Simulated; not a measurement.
# The antisite P_B in BP (F-43m) at charge +1

How does the lattice of BP (F-43m) respond to P_B at charge +1, and which states lie at the filling edge? The model is a cell of 54 host atoms with 1 B taken out and 1 P put in.

Calculated with an electronic-structure code; plane-wave PAW DFT, r2SCAN; relaxation and single points of a defect supercell at fixed charge in a uniform background.

**1. Set-up**

The cell holds 54 atoms: 26 B and 28 P. Cell: a = 9.623 Å, b = 9.623 Å, c = 9.623 Å, α = 60.0°, β = 60.0°, γ = 60.0°. It derives from BP (space group F-43m). Nearest the centre at fractional (0.667, 0.333, 0.667): P47 at 0.00 Å, P40 at 1.96 Å, P22 at 1.96 Å, P24 at 1.96 Å, P28 at 1.96 Å, B43 at 3.21 Å, B35 at 3.21 Å, B11 at 3.21 Å. The cell carries charge +1.

Coordinates:

```xyz
54
Lattice="0.0000 6.8048 6.8048 6.8048 0.0000 6.8048 6.8048 6.8048 0.0000" Properties=species:S:1:pos:R:3 pbc="T T T"
B     0.0000    0.0000    0.0000
P     3.4024    3.4024    3.4024
B     2.2683    2.2683    0.0000
P     5.6707    5.6707    3.4024
B     4.5365    4.5365    0.0000
P     7.9389    7.9389    3.4024
B     2.2683    0.0000    2.2683
P     5.6707    3.4024    5.6707
B     4.5365    2.2683    2.2683
P     7.9389    5.6707    5.6707
B     6.8048    4.5365    2.2683
P    10.2072    7.9389    5.6707
B     4.5365    0.0000    4.5365
P     7.9389    3.4024    7.9389
B     6.8048    2.2683    4.5365
P    10.2072    5.6707    7.9389
B     9.0731    4.5365    4.5365
P    12.4755    7.9389    7.9389
B     0.0000    2.2683    2.2683
P     3.4024    5.6707    5.6707
B     2.2683    4.5365    2.2683
P     5.6707    7.9389    5.6707
B     4.5365    6.8048    2.2683
P     7.9389   10.2072    5.6707
B     2.2683    2.2683    4.5365
P     5.6707    5.6707    7.9389
B     4.5365    4.5365    4.5365
P     7.9389    7.9389    7.9389
B     6.8048    6.8048    4.5365
P    10.2072   10.2072    7.9389
B     4.5365    2.2683    6.8048
P     7.9389    5.6707   10.2072
B     6.8048    4.5365    6.8048
P    10.2072    7.9389   10.2072
B     9.0731    6.8048    6.8048
P    12.4755   10.2072   10.2072
B     0.0000    4.5365    4.5365
P     3.4024    7.9389    7.9389
B     2.2683    6.8048    4.5365
P     5.6707   10.2072    7.9389
B     4.5365    9.0731    4.5365
P     7.9389   12.4755    7.9389
B     2.2683    4.5365    6.8048
P     5.6707    7.9389   10.2072
B     4.5365    6.8048    6.8048
P     7.9389   10.2072   10.2072
P     6.8048    9.0731    6.8048
P    10.2072   12.4755   10.2072
B     4.5365    4.5365    9.0731
P     7.9389    7.9389   12.4755
B     6.8048    6.8048    9.0731
P    10.2072   10.2072   12.4755
B     9.0731    9.0731    9.0731
P    12.4755   12.4755   12.4755
```

The host's dielectric constants go in as inputs: 9.31 for the electrons alone, 9.42 with the ions, computed on the host (DFPT, PBEsol, on the r2SCAN cell), and a cell off the functional's own equilibrium shifts the ionic part.

The cell's shortest repeat is 9.6 Å.

The total moment is held at 1 μB.

**2. Relaxing the atoms, r2SCAN**

Random displacements of about 0.05 Å break the site symmetry at the start, so that the relaxation can reach a distorted minimum if there is one. Forces are taken on a 2×2×2 shifted mesh. The cell holds 1 electron fewer than the neutral one, with a uniform background that keeps it neutral on the whole. The electron count is odd, so at least one spin is unpaired; this run locks the moment at 1 μB.

Input file qp1_M1.relax/input.yaml:

```yaml
crystal:
  lattice:
    - [0.0, 2.26826757, 2.26826757]
    - [2.26826757, 0.0, 2.26826757]
    - [2.26826757, 2.26826757, 0.0]
  atoms:
    - { symbol: B, position: [0.0, 0.0, 0.0] }
    - { symbol: P, position: [0.75, 0.75, 0.75] }
  supercell: [3, 3, 3]
  defects: [{ substitution: { at: 46, symbol: P } }]
total_charge: 1
basis:
  ecutwfc: 500
  xc_grid: 2
hamiltonian:
  xc: r2scan
kpoints:
  mp_grid: { grid: [2, 2, 2], shift: [0.5, 0.5, 0.5] }
magnetization:
  spin_polarized: true
  initial_magnetization: 1
  spin_locking: { lock_magnetization: hard }
scf:
  occupations: { method: fixed }
  max_iter: 60
output:
  forces: true
  charged_corrections: { epsilon: 9.31, static_epsilon: 9.42 }
relax:
  f_tol: 0.02
  max_steps: 80
  random_displacement: { amplitude: 0.05, seed: 5103 }
checkpoint:
  write: "../qp1_M1.relax.run"
  compress: false
  write_wavefunctions: true
  write_every: 100000
```

On the command line:

```bash
$ dft run input.yaml --threads 4 --pin off --max-ram 7536MiB --backend cpu --events-out ev --progress --plain --runs-dir out
```

Numbers of over 12 decimals in the logs are rounded to 6 here.

The program printed:

```text
[... repeated set-up lines and file paths are left out, and long positions are rounded to six places ...]
Warning: This run holds its total moment fixed (magnetization.spin_locking.lock_magnetization: hard) and mixes its density by anderson or broyden (scf.mixing.algorithm, typed or taken by auto). [...]
Engine: dft, aarch64-unknown-linux-gnu
Pseudopotentials: kind: paw
Pseudopotential: B, paw, valence charge 3, recommended cutoff 500 eV (meta_gga), B.paw
Pseudopotential: P, paw, valence charge 5, recommended cutoff 500 eV (meta_gga), P.paw
Functional definition: r2SCAN
  parameter k0 = 0.174
  parameter k1 = 0.065
  parameter a1 = 4.9479
  exchange = r2scan_x(k0 = k0, k1 = k1, a1 = a1)
  correlation = r2scan_c
Crystal: 54 atoms, lattice volume = 630.197 Å³
Basis set: ecut = 500 eV, 16049 PW (Γ), exchange–correlation on 144×144×144 points (8 copies of the dense FFT grid, shifted against one another)
Bands: 163, of which v1, the nominal top of the filled ones, is band 109 counted from 1 (108 counted from 0)
Symmetry: 1 space group operations
k-points: 4 of 8 (time reversal used)
Non-local potential: B, projectors of the file, l = 0: 2, l = 1: 2, l = 2: 1
Non-local potential: P, projectors of the file, l = 0: 2, l = 1: 2, l = 2: 2
PAW form: soft (Blöchl's): semilocal exchange-correlation on the pseudo side does not see the compensation charge
PAW frozen core: B, regenerated for the run's functional (the file was generated under x = pbe(κ = 0.804, μ = 0.219515), c = pbe(β = 0.066725))
PAW frozen core: P, regenerated for the run's functional (the file was generated under x = pbe(κ = 0.804, μ = 0.219515), c = pbe(β = 0.066725))
PAW one-centre angular grid: B, 302 points (default); XC on 160 Gauss nodes
PAW one-centre angular grid: P, 302 points (default); XC on 160 Gauss nodes
Initial density: superposition of atomic densities (chi_scale 0.1, normalization cell)
Starting moments: Σ|m| = 1 μB on 54 of 54 sites
Initial wavefunctions: pseudopotential atomic-orbital guess
Functional: x = r2scan, c = r2scan; τ floored in thin density (d = 2e-4 eV/Å³)
SCF iter   1: F=—  HF=-25367.571697 eV  |F-HF|=—  |Δ(HF+E_count)|=         —  Δρ=4.34e-2 (↑4.28e-2 ↓4.34e-2)  dr2=5.11e1  dr2_τ=1.34e0  dr2_m=3.82e-3  M=1.000 μB ∫|m|=1.000 μB  β_m=1.20  ethr=3.10e-3  ⟨swp⟩=6.0  Hψ=4718  notcnv=0  defer=398
preconditioner: auto → Resta (q_TF=auto, 2.284 Å⁻¹)  ε∞=4.5  [insulator: Δε(μ)=0.032 eV  Ē_g=11.683 eV  n_scr=136 (ndim 8)  ℏωp=21.8 eV  f_vac=0.000  ε∞_Penn≈4.5]
spin=Collinear: Resta preconditioning applied to the charge; magnetization (m = ρ↑ − ρ↓) channel mixes plain (no charge-response kernel on spin).
SCF iter   2: F=—  HF=-25360.174150 eV  |F-HF|=—  |Δ(HF+E_count)|=    7.40e0  Δρ=2.98e-2 (↑2.97e-2 ↓2.98e-2)  dr2=2.25e1  dr2_τ=4.25e-2  dr2_m=7.91e-4  M=1.000 μB ∫|m|=1.012 μB  β_m=1.20  ethr=3.10e-3  ⟨swp⟩=3.0  Hψ=2145  notcnv=0  defer=411  κ⁻¹=1.0e0(r=1)
SCF iter   3: F=—  HF=-25356.746189 eV  |F-HF|=—  |Δ(HF+E_count)|=    3.43e0  Δρ=1.06e-2 (↑1.06e-2 ↓1.06e-2)  dr2=2.57e0  dr2_τ=9.81e-3  dr2_m=1.45e-4  M=1.000 μB ∫|m|=1.072 μB  β_m=1.20  ethr=3.10e-3  ⟨swp⟩=3.9  Hψ=1891  notcnv=0  defer=413  κ⁻¹=5.1e-2(r=2)
SCF iter   4: F=—  HF=-25356.652604 eV  |F-HF|=—  |Δ(HF+E_count)|=   9.36e-2  Δρ=5.25e-3 (↑5.21e-3 ↓5.25e-3)  dr2=7.37e-1  dr2_τ=1.76e-3  dr2_m=5.69e-5  M=1.000 μB ∫|m|=1.064 μB  β_m=1.20  ethr=1.18e-3  ⟨swp⟩=2.9  Hψ=1921  notcnv=0  defer=414  κ⁻¹=8.9e-3(r=3)
SCF iter   5: F=—  HF=-25356.620337 eV  |F-HF|=—  |Δ(HF+E_count)|=   3.23e-2  Δρ=1.11e-3 (↑1.11e-3 ↓1.08e-3)  dr2=3.06e-2  dr2_τ=5.16e-4  dr2_m=8.96e-5  M=1.000 μB ∫|m|=1.048 μB  β_m=1.20  ethr=3.40e-4  ⟨swp⟩=4.0  Hψ=1722  notcnv=0  defer=419  κ⁻¹=9.1e-5(r=4)
SCF iter   6: F=—  HF=-25356.622389 eV  |F-HF|=—  |Δ(HF+E_count)|=   2.05e-3  Δρ=7.02e-4 (↑6.94e-4 ↓7.02e-4)  dr2=8.30e-3  dr2_τ=1.47e-4  dr2_m=2.76e-5  M=1.000 μB ∫|m|=1.053 μB  β_m=1.20  ethr=1.41e-5  ⟨swp⟩=4.0  Hψ=1831  notcnv=0  defer=420  κ⁻¹=7.7e-5(r=5)
SCF iter   7: F=—  HF=-25356.625068 eV  |F-HF|=—  |Δ(HF+E_count)|=   2.68e-3  Δρ=3.28e-4 (↑3.28e-4 ↓3.26e-4)  dr2=1.44e-3  dr2_τ=3.96e-5  dr2_m=1.16e-5  M=1.000 μB ∫|m|=1.052 μB  β_m=1.20  ethr=3.82e-6  ⟨swp⟩=3.0  Hψ=2278  notcnv=0  defer=420  κ⁻¹=1.5e-5(r=6)
SCF iter   8: F=—  HF=-25356.625826 eV  |F-HF|=—  |Δ(HF+E_count)|=   7.58e-4  Δρ=1.19e-4 (↑1.18e-4 ↓1.19e-4)  dr2=2.43e-4  dr2_τ=2.99e-6  dr2_m=2.20e-6  M=1.000 μB ∫|m|=1.051 μB  β_m=1.20  ethr=6.61e-7  ⟨swp⟩=2.2  Hψ=1798  notcnv=0  defer=420  κ⁻¹=5.2e-6(r=7)
SCF iter   9: F=—  HF=-25356.625962 eV  |F-HF|=—  |Δ(HF+E_count)|=   1.37e-4  Δρ=2.71e-5 (↑2.47e-5 ↓2.71e-5)  dr2=9.76e-6  dr2_τ=2.75e-7  dr2_m=9.86e-7  M=1.000 μB ∫|m|=1.051 μB  β_m=1.20  ethr=1.12e-7  ⟨swp⟩=2.9  Hψ=1798  notcnv=0  defer=420  κ⁻¹=6.7e-7(r=8)
SCF iter  10: F=—  HF=-25356.625962 eV  |F-HF|=—  |Δ(HF+E_count)|=   1.43e-7  Δρ=1.08e-5 (↑1.07e-5 ↓1.08e-5)  dr2=2.20e-6  dr2_τ=1.43e-7  dr2_m=3.81e-8  M=1.000 μB ∫|m|=1.051 μB  β_m=1.20  ethr=4.50e-9  ⟨swp⟩=5.4  Hψ=4091  notcnv=0  κ⁻¹=1.4e-7(r=8)
SCF iter  11: F=-25356.625958 eV  HF=-25356.625959 eV  |F-HF|=7.76e-7  |Δ(HF+E_count)|=   3.60e-6  Δρ=5.32e-6 (↑4.88e-6 ↓5.32e-6)  dr2=3.69e-7  dr2_τ=3.17e-8  dr2_m=1.83e-8  M=1.000 μB ∫|m|=1.051 μB  ethr=1.01e-9  ⟨swp⟩=3.5  Hψ=3136  notcnv=0
SCF 1 converged in 11 iterations: F = -25356.625958 eV  dr2 = 3.69e-7
  greatest PAW one-centre occupation: 0.797 electrons in one spin orbital (limit 2), on the P atom at site 46 (counted from 0), in its partial waves of l = 0
relax step   1: F+E_penalty+E_count = -25356.62595809 eV  Δ(F+E_penalty+E_count) = +0.000e0 eV  max|allowed force component| = 4.025e0 eV/Å  Δτ_max = 0.0000 Å  (11 SCF iters, dr2 threshold 1.00e-5 eV, accepted)
[... the SCF cycles and remarks between the steps are left out from here to the last step ...]
relax step   2: F+E_penalty+E_count = -25359.65026348 eV  Δ(F+E_penalty+E_count) = -3.024e0 eV  max|allowed force component| = 1.187e0 eV/Å  Δτ_max = 0.1957 Å  (9 SCF iters, dr2 threshold 1.00e-4 eV, accepted)
relax step   3: F+E_penalty+E_count = -25360.02182350 eV  Δ(F+E_penalty+E_count) = -3.716e-1 eV  max|allowed force component| = 3.451e-1 eV/Å  Δτ_max = 0.0564 Å  (7 SCF iters, dr2 threshold 8.81e-5 eV, accepted)
relax step   4: F+E_penalty+E_count = -25360.01768888 eV  Δ(F+E_penalty+E_count) = +4.135e-3 eV  max|allowed force component| = 2.893e-1 eV/Å  Δτ_max = 0.0696 Å  (7 SCF iters, dr2 threshold 1.01e-5 eV, rejected (line search))
relax step   5: F+E_penalty+E_count = -25360.03190306 eV  Δ(F+E_penalty+E_count) = -1.008e-2 eV  max|allowed force component| = 2.292e-2 eV/Å  Δτ_max = 0.0344 Å  (10 SCF iters, accepted)
SCF iter   1: F=—  HF=-25360.031949 eV  |F-HF|=—  |Δ(HF+E_count)|=         —  Δρ=2.60e-5 (↑2.56e-5 ↓2.60e-5)  dr2=1.59e-5  dr2_τ=1.81e-6  dr2_m=4.95e-8  M=1.000 μB ∫|m|=1.052 μB  β_m=1.20  ethr=2.61e-8  ⟨swp⟩=5.9  Hψ=3334  notcnv=0  defer=419
SCF iter   2: F=—  HF=-25360.031954 eV  |F-HF|=—  |Δ(HF+E_count)|=   4.96e-6  Δρ=1.85e-5 (↑1.85e-5 ↓1.85e-5)  dr2=7.12e-6  dr2_τ=1.62e-8  dr2_m=2.83e-9  M=1.000 μB ∫|m|=1.052 μB  β_m=1.20  ethr=7.34e-9  ⟨swp⟩=1.6  Hψ=1801  notcnv=0  defer=419  κ⁻¹=1.0e0(r=1)
SCF iter   3: F=—  HF=-25360.031954 eV  |F-HF|=—  |Δ(HF+E_count)|=   6.97e-7  Δρ=8.99e-6 (↑8.98e-6 ↓8.99e-6)  dr2=1.39e-6  dr2_τ=4.05e-9  dr2_m=7.83e-10  M=1.000 μB ∫|m|=1.052 μB  β_m=1.20  ethr=3.28e-9  ⟨swp⟩=2.1  Hψ=1517  notcnv=0  defer=419  κ⁻¹=1.7e-1(r=2)
SCF iter   4: F=—  HF=-25360.031954 eV  |F-HF|=—  |Δ(HF+E_count)|=   1.28e-8  Δρ=3.16e-6 (↑3.16e-6 ↓3.15e-6)  dr2=2.24e-7  dr2_τ=5.49e-10  dr2_m=5.05e-10  M=1.000 μB ∫|m|=1.052 μB  β_m=1.20  ethr=6.39e-10  ⟨swp⟩=2.5  Hψ=1714  notcnv=0  defer=419  κ⁻¹=8.1e-3(r=3)
SCF iter   5: F=—  HF=-25360.031954 eV  |F-HF|=—  |Δ(HF+E_count)|=   2.69e-8  Δρ=7.96e-7 (↑7.86e-7 ↓7.96e-7)  dr2=1.54e-8  dr2_τ=6.81e-11  dr2_m=3.72e-10  M=1.000 μB ∫|m|=1.052 μB  β_m=1.20  ethr=4.61e-11  ⟨swp⟩=4.5  Hψ=3571  notcnv=0  κ⁻¹=4.6e-4(r=4)
SCF iter   6: F=-25360.031954 eV  HF=-25360.031954 eV  |F-HF|=1.46e-11  |Δ(HF+E_count)|=   3.81e-9  Δρ=4.04e-7 (↑4.02e-7 ↓4.04e-7)  dr2=4.08e-9  dr2_τ=2.26e-11  dr2_m=5.21e-11  M=1.000 μB ∫|m|=1.052 μB  ethr=7.08e-12  ⟨swp⟩=3.4  Hψ=3021  notcnv=0
SCF 6 converged in 6 iterations: F = -25360.031954 eV  dr2 = 4.08e-9
relax step   6: F+E_penalty+E_count = -25360.03195368 eV  Δ(F+E_penalty+E_count) = -5.063e-5 eV  max|allowed force component| = 9.885e-3 eV/Å  Δτ_max = 0.0009 Å  (6 SCF iters, accepted)
NSCF: frozen V_eff on 4 k-points
the band table was solved once a step of the walk had ended and its energy, with any forces and stress, was formed, with the checks that follow a solve (7724 applications of the Hamiltonian). They found nothing against the state; [...]
iter 1 solved again at ethr=1.89e-12 eV; its pass at ethr=3.10e-3 eV (dr2=4.10e-9 eV) is discarded
SCF iter   1: F=—  HF=-25360.031954 eV  |F-HF|=—  |Δ(HF+E_count)|=         —  Δρ=4.04e-7 (↑4.03e-7 ↓4.04e-7)  dr2=4.09e-9  dr2_τ=2.27e-11  dr2_m=5.26e-11  M=1.000 μB ∫|m|=1.052 μB  β_m=1.20  ethr=1.89e-12  ⟨swp⟩=2.5  Hψ=4509  notcnv=0
SCF iter   2: F=-25360.031954 eV  HF=-25360.031954 eV  |F-HF|=2.22e-10  |Δ(HF+E_count)|=  3.38e-10  Δρ=2.96e-7 (↑2.94e-7 ↓2.96e-7)  dr2=2.18e-9  dr2_τ=8.12e-12  dr2_m=4.06e-12  M=1.000 μB ∫|m|=1.052 μB  ethr=1.89e-12  ⟨swp⟩=2.0  Hψ=2132  notcnv=0
SCF 7 converged in 2 iterations: F = -25360.031954 eV  dr2 = 2.18e-9
NSCF: frozen V_eff on 4 k-points
the band table was solved once a step of the walk had ended and its energy, with any forces and stress, was formed, with the checks that follow a solve (4801 applications of the Hamiltonian). They found nothing against the state; [...]
SCF converged after 2 iterations
Stability not checked: this state was not tested for a lower state beside it, because the mixer in use, unlike msr1, does not test its closes by its own steps (another_mixer; see scf.mixing.algorithm and scf.lower_state_search)
Magnetization: 1.0000 μB (109.0000 up, 108.0000 down)
Absolute magnetization: 1.0548 μB (∫|ρ↑−ρ↓|, with the PAW one-centre terms)
Spin contamination: 0.0019 ħ² per cell (⟨S²⟩ above its minimum at these occupations)
Per-site moments (μB) at R_I (Å): [(0.00277689, 0.808366), (0.00700624, 0.804724), (0.0023291, 0.808321), [... 51 left out ...]
Free energy (F): -25360.031954 eV
Harris-Foulkes:  -25360.031954 eV  (|F-HF|=2.22e-10)
Internal energy: -25360.031954 eV  (E = F + TS)
E sigma→0 (E₀):  -25360.031954 eV
Fermi energy:    10.725426 (↑ 10.725426, ↓ 9.133893) eV
--- Per-component energies (eV) ---
  E_band       = 542.579935
  E_kinetic    = 3299.915042
  E_local      = -1796.638715  (includes V_loc(G=0)·N_el)
  E_nonlocal   = 1213.098895
  E_hartree    = 460.119241
  E_xc         = -2481.319439
  E_vxc        = -2936.417213  (∫ρ·V_xc dr)
  E_paw        = -18203.003701  (= ΣΔE_a)
  E_vpaw       = -291.633315  (= ΣTr[D̂ρ^β])
  E_aug_tail   = -0.000025  (compensation charges beyond the density's cutoff)
  E_vtau       = 134.016784  (kinetic-family band-sum trace: ∫τ·v_τ [+ j·A + Jᵃ·Aᵃ] dr)
  E_ewald      = -7849.180178
  E_core_change = -3.023074  (= ΣΔE_core)
  E_smearing   = -0.000000  (= −TS)
  E_closure    = 0.000000  (closes the sum)
  E_deformation_potential = 16.428925  (in the stress; not in F)
  Σ components = -25360.031954   (vs F -25360.031954, Δ=0.00e0)
--- Forces (eV/Å), atoms counted from 1 ---
  atom   1  B     -0.00065635     0.00072731    -0.00034079
  atom   2  P     -0.00025762     0.00091811     0.00075922
  [... 8 atoms left out ...]
  atom  11  B      0.00047044    -0.00078785     0.00033443
  [... 10 atoms left out ...]
  atom  22  P      0.00478282     0.00860039     0.00274881
  [... 1 atom left out ...]
  atom  24  P     -0.00396095    -0.00233647     0.00022440
  atom  25  B      0.00057338    -0.00004102    -0.00034597
  [... 2 atoms left out ...]
  atom  28  P      0.00393985    -0.00249077     0.00272914
  [... 8 atoms left out ...]
  atom  37  B      0.00104691    -0.00008118    -0.00044997
  [... 2 atoms left out ...]
  atom  40  P     -0.00341970     0.00275649     0.00006544
  [... 2 atoms left out ...]
  atom  43  B      0.00047122    -0.00012822     0.00065001
  [... 3 atoms left out ...]
  atom  47  P     -0.00313117    -0.00402805    -0.00988871
  [... 5 atoms left out ...]
  atom  53  B     -0.00043375     0.00026519    -0.00015570
  [... 1 atom left out ...]
  max |Σ_I F_I| component: 1.28e-3 eV/Å
--- Charged-cell corrections in eV (Makov–Payne, q = +1.000 e, ε = 9.420) ---
  F (periodic)     = -25360.031954  (uncorrected; the corrections below are reported, never added to it)
  E_corr1          = +0.257485  (monopole, q²α_M/2εL)
  F Makov-Payne    = -25359.774469  (F + E_corr1; no measured alignment; for a localised charge, not one spread in a band: unchecked)
  no potential alignment in this run, which stands beside a crystal: run the host's input off dft write-host-input, and read the two finished runs by dft place-levels (neither reads a slab, a wire or a sheet, whose cell leaves a vacuum)
--- Band table (eV; the first three rows and the last of 8) ---
  k-point 0 ↑: bands = ["-7.1493", "-6.0978", "-5.5361", "-5.2380", [... 155 left out ...] "15.6850", "15.8163", "15.8163", "16.7678"]
  k-point 1 ↑: bands = ["-6.9659", "-6.2647", "-5.9075", "-5.5132", [... 155 left out ...] "15.7404", "15.8264", "15.8734", "15.9413"]
  [... further k-points left out ...]
--- Relaxed structure (6 steps of the walk, 5 accepted, 0 SCFs on fresh bases) ---
  F+E_penalty+E_count = -25360.03195368 eV   max|allowed force component| = 9.885e-3 eV/Å
  atoms:
    - { symbol: B, position: [-0.000137, 0.000186, -0.000535] }
    - { symbol: P, position: [0.250043, 0.250270, 0.249650] }
    [... 8 atoms left out ...]
    - { symbol: B, position: [0.001405, 0.335027, 0.666966] }
    [... 10 atoms left out ...]
    - { symbol: P, position: [0.576109, 0.243799, 0.575695] }
    [... 1 atom left out ...]
    - { symbol: P, position: [0.573209, 0.240894, 0.942599] }
    - { symbol: B, position: [0.328690, 0.335025, 0.001405] }
    [... 2 atoms left out ...]
    - { symbol: P, position: [0.573244, 0.610587, 0.572829] }
    [... 8 atoms left out ...]
    - { symbol: B, position: [0.667356, -0.003636, 0.001402] }
    [... 2 atoms left out ...]
    - { symbol: P, position: [0.942946, 0.240915, 0.572818] }
    [... 2 atoms left out ...]
    - { symbol: B, position: [0.667361, 0.335028, 0.001011] }
    [... 3 atoms left out ...]
    - { symbol: P, position: [0.667840, 0.335491, 0.667418] }
    [... 5 atoms left out ...]
    - { symbol: B, position: [0.667364, 0.669069, 0.666962] }
    [... 1 atom left out ...]
```

Elapsed: 7.3 min, on 4 threads of Arm Neoverse V1, shared host; peak memory 3.6 GiB.

Relaxation path:

| step | energy less that of the first step (eV) | largest force component (eV/Å) |
| --- | --- | --- |
| 1 | 0.0000 | 4.0254 |
| 2 | -3.0243 | 1.1874 |
| 3 | -3.3959 | 0.3451 |
| 4 | -3.3917 | 0.2893 |
| 5 | -3.4059 | 0.0229 |
| 6 | -3.4060 | 0.0099 |

Relaxation step 4 was tried and not accepted.

The atoms that moved most (Å, from the sites as typed, ahead of the random displacement, the mean shift of all atoms taken out):

| atom | dx | dy | dz | length |
| --- | --- | --- | --- | --- |
| P24 | 0.115 | 0.115 | -0.133 | 0.210 |
| P40 | -0.133 | 0.114 | 0.115 | 0.210 |
| P28 | 0.114 | -0.133 | 0.114 | 0.209 |
| P22 | -0.094 | -0.094 | -0.094 | 0.162 |
| P47 | 0.020 | 0.020 | 0.020 | 0.035 |
| B25 | 0.021 | -0.015 | -0.022 | 0.034 |
| B9 | -0.022 | -0.015 | 0.021 | 0.034 |
| B51 | -0.015 | -0.022 | 0.021 | 0.034 |

The largest force component ends at 0.0099 eV/Å, within the tolerance of 0.02 eV/Å. The energy fell by 3.41 eV, counted from the randomly displaced start.

Neighbours of P47 at the end:

| atom | distance (Å) |
| --- | --- |
| P22 | 2.162 |
| P28 | 2.162 |
| P40 | 2.162 |
| P24 | 2.163 |
| B11 | 3.206 |
| B53 | 3.206 |
| B43 | 3.206 |
| B5 | 3.239 |
| B9 | 3.239 |
| B51 | 3.239 |
| B37 | 3.239 |
| B35 | 3.239 |
| B25 | 3.239 |
| B41 | 3.256 |
| B45 | 3.256 |
| B29 | 3.256 |

(Continued in part 2 of 2.)

[Logs are printed without paths, hosts, clocks, repeated set-up lines and the standing remarks that a program may print on its own settings, such as how far it seeks lower states.]

[Hosts, paths, dates, database ids (printed as entryN), source tags and the programs' standing remarks are cut or masked in the printed files.]

[A defect's name tells the site on which it was built; relaxed atoms can leave that site.]

[For some hosts the program warned that the k-mesh of the response run may be too coarse for force constants and the static dielectric constant; such warnings are not shown here.]
